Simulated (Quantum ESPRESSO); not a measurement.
# Calculated records

```cif
data_mgs
_symmetry_space_group_name_H-M 'F-43m'
_symmetry_Int_Tables_number 216
_cell_length_a 5.5965
_cell_length_b 5.5965
_cell_length_c 5.5965
_cell_angle_alpha 90.000
_cell_angle_beta 90.000
_cell_angle_gamma 90.000
_cell_volume 175.29
loop_
_atom_site_label
_atom_site_type_symbol
_atom_site_symmetry_multiplicity
_atom_site_Wyckoff_symbol
_atom_site_fract_x
_atom_site_fract_y
_atom_site_fract_z
_atom_site_occupancy
Mg1 Mg 4 a 0.00000 0.00000 0.00000 1
S1 S 4 c 0.75000 0.25000 0.75000 1
_calc_subject 'MgS (F-43m): third-order response'
_calc_method 'DFT LDA, scalar-relativistic, plane waves, PseudoDojo norm-conserving pseudopotentials'
_calc_program 'Quantum ESPRESSO 8.0 development, patched'
_calc_settings_of_one_run 'cutoff 84 Ry, 8×8×8 k-mesh, fixed occupations, response threshold 1.00e-18, field response on, Raman on, q point (0, 0, 0)'
_calc_notes 'These are harmonic frequencies at zero temperature: anharmonic shifts and linewidths and thermal expansion are left out. The structure comes from a database and need not be the phase that is stable at ambient conditions.'
_calc_space_group_after_relaxation 'F-43m'
_calc_volume_per_atom '21.9 Å³'
_calc_gap_on_the_k_mesh '3.35 eV'
_calc_highest_optical_zone_centre_mode_no_lo_to_term '343.3 cm⁻¹'
_calc_highest_mode_moved_by_the_lo_to_term '430.9 cm⁻¹'
_calc_mean_high_frequency_dielectric_constant '4.21'
_calc_largest_born_charge_in_size_third_of_the_trace '1.88 e'
_calc_mean_static_dielectric_constant '6.63'
_calc_imaginary_optical_modes_at_the_zone_centre_no_q_mesh_in_this_session 'none'
```

Wall times in the study that this comes from, which may hold more runs than are used here (LDA, MgS, 2 atoms), on shared hosts:

| program | run | k-mesh | cutoff | hardware | runs | wall time |
| --- | --- | --- | --- | --- | --- | --- |
| Quantum ESPRESSO's pw.x | SCF | 6×6×6 | 84 Ry | 4 MPI ranks of Arm Neoverse V1 | 1 | 3.7 s |
| Quantum ESPRESSO's pw.x | cell relaxation | 6×6×6 | 101 Ry | 4 MPI ranks of Arm Neoverse V1 | 1 | 23 s |
| Quantum ESPRESSO's pw.x | SCF | 8×8×8 | 84 Ry | 4 MPI ranks of Arm Neoverse V1 | 1 | 7.4 s |
| Quantum ESPRESSO's ph.x | phonons by linear response | 8×8×8 | 84 Ry | 4 MPI ranks of Arm Neoverse V1 | 1 | 7.2 min |
| Quantum ESPRESSO's dynmat.x | zone-centre modes, IR and Raman | 8×8×8 | 84 Ry | 1 thread of Arm Neoverse V1 | 2 | 0.44 to 0.45 s each |
| Quantum ESPRESSO's dynmat.x | zone-centre modes, IR and Raman (altered settings) | 8×8×8 | 84 Ry | 1 thread of Arm Neoverse V1 | 1 | 0.44 s |

Each time is that of one step. Some steps read the files of earlier runs, which need not all be listed here.

[Host names and launcher messages were left out of these logs when they were recorded.]

[Logs are printed without paths, hosts, clocks, repeated set-up lines and the standing remarks that a program may print on its own settings, such as how far it seeks lower states.]

[Hosts, paths, dates, database ids (printed as entryN), source tags and the programs' standing remarks are cut or masked in the printed files.]
